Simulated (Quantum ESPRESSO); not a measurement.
# SrO: vibrational entropy S against temperature, fitted and tested on a withheld row

The database entry behind the starting cell differs from later determinations by our own check (about 0.5 % short), so it need not match the best structure at ambient conditions.

System: SrO, 1 Sr and 1 O in the cell, space group Fm-3m. Cell as run: a = 3.579, b = 3.579, c = 3.579 Å, angles 60.0, 60.0, 60.0°, 2 atoms. From the study “SrO (Fm-3m): phonons by linear response”.

Method: DFT LDA, scalar-relativistic, plane waves, PseudoDojo norm-conserving pseudopotentials (Quantum ESPRESSO 7.5). Settings shared by all rows: cutoff 92 Ry, 8×8×8 k-mesh, fixed occupations, 4×4×4 q-mesh, acoustic sum rule “simple”, DOS mesh 15×15×15. These are harmonic frequencies at zero temperature: anharmonic shifts and linewidths and thermal expansion are left out.

Harmonic thermodynamic functions per atom, summed over the density of states scaled to three modes an atom; melting is ignored.

The table, with one value held back:

| temperature (K) | vibrational entropy S (J/mol-atom/K) |
| --- | --- |
| 0 | 0.00 |
| 50 | 1.60 |
| 100 | 7.05 |
| 200 | 18.24 |
| 300 | 26.81 |
| 400 | 33.39 |
| 500 | 38.68 |
| 600 | ? |
| 700 | 46.82 |
| 800 | 50.09 |
| 900 | 52.98 |
| 1000 | 55.58 |

**Question.** What vibrational entropy S should the row at temperature = 600 K hold? Fit a suitable law to the other rows.

**Law.** At high temperature the harmonic entropy is S = 3R [ln(T/θ₀) + 1] + b/T², with kθ₀ the geometric mean of ħω, so S − 3R ln T is a straight line in 1/T² (3R = 24.943 J/(mol K), T in K). Only rows from 300 K up are used. In symbols, S − 3R ln T = c0 + c1 (10⁴/T²), with vibrational entropy S in J/mol-atom/K.

**Fit.** Least squares on 7 rows: the means are 0.0388556 for 10⁴/T² and -116.358 for S − 3R ln T; the sums about the means are Sxx = 0.00819644 and Sxy = 0.102276. So c1 = Sxy/Sxx = 12.4781 and c0 = -116.358 − c1 × 0.0388556 = -116.843.

| temperature (K) | 10⁴/T² | S − 3R ln T | computed | fit | computed − fit |
| --- | --- | --- | --- | --- | --- |
| 300 | 0.11111 | -115.4617 | 26.81 | 26.815 | -0.005 |
| 400 | 0.0625 | -116.0575 | 33.39 | 33.384 | 0.006 |
| 500 | 0.04 | -116.3335 | 38.68 | 38.670 | 0.010 |
| 700 | 0.020408 | -116.5862 | 46.82 | 46.818 | 0.002 |
| 800 | 0.015625 | -116.6469 | 50.09 | 50.089 | 0.001 |
| 900 | 0.012346 | -116.6949 | 52.98 | 52.986 | -0.006 |
| 1000 | 0.01 | -116.7229 | 55.58 | 55.585 | -0.005 |

The intercept is 3R (1 − ln θ₀), so θ₀ = exp(1 − c0/3R) = 294 K, or 204 cm⁻¹.

**Prediction.** At temperature = 600 K, 10⁴/T² = 0.027778, the fit gives S − 3R ln T = -116.4964, so the law predicts 43.065 J/mol-atom/K. The computed value is 43.07 J/mol-atom/K, within one unit of its last digit of the prediction. The row lies between fitted rows, so this is an interpolation.

Measured cost of this study's runs, whether or not they are used above (LDA, SrO, 2 atoms, k-mesh 8×8×8, cutoff 92 Ry), on shared hosts:

| program | run | q-mesh | hardware | wall time |
| --- | --- | --- | --- | --- |
| Quantum ESPRESSO's pw.x | SCF | – | 4 MPI ranks of Arm Neoverse V1 | 8.6 s |
| Quantum ESPRESSO's ph.x | phonons by linear response | 4×4×4 | 4 MPI ranks of Arm Neoverse V1 | 50 min |
| Quantum ESPRESSO's matdyn.x | phonon density of states | 4×4×4 | 1 thread of Arm Neoverse V1 | 4.3 s |

Each time is that of one step. Some steps read the files of earlier runs, which need not all be listed here.

[Hosts, paths, dates, database ids (printed as entryN), source tags and the programs' standing remarks are cut or masked in the printed files.]
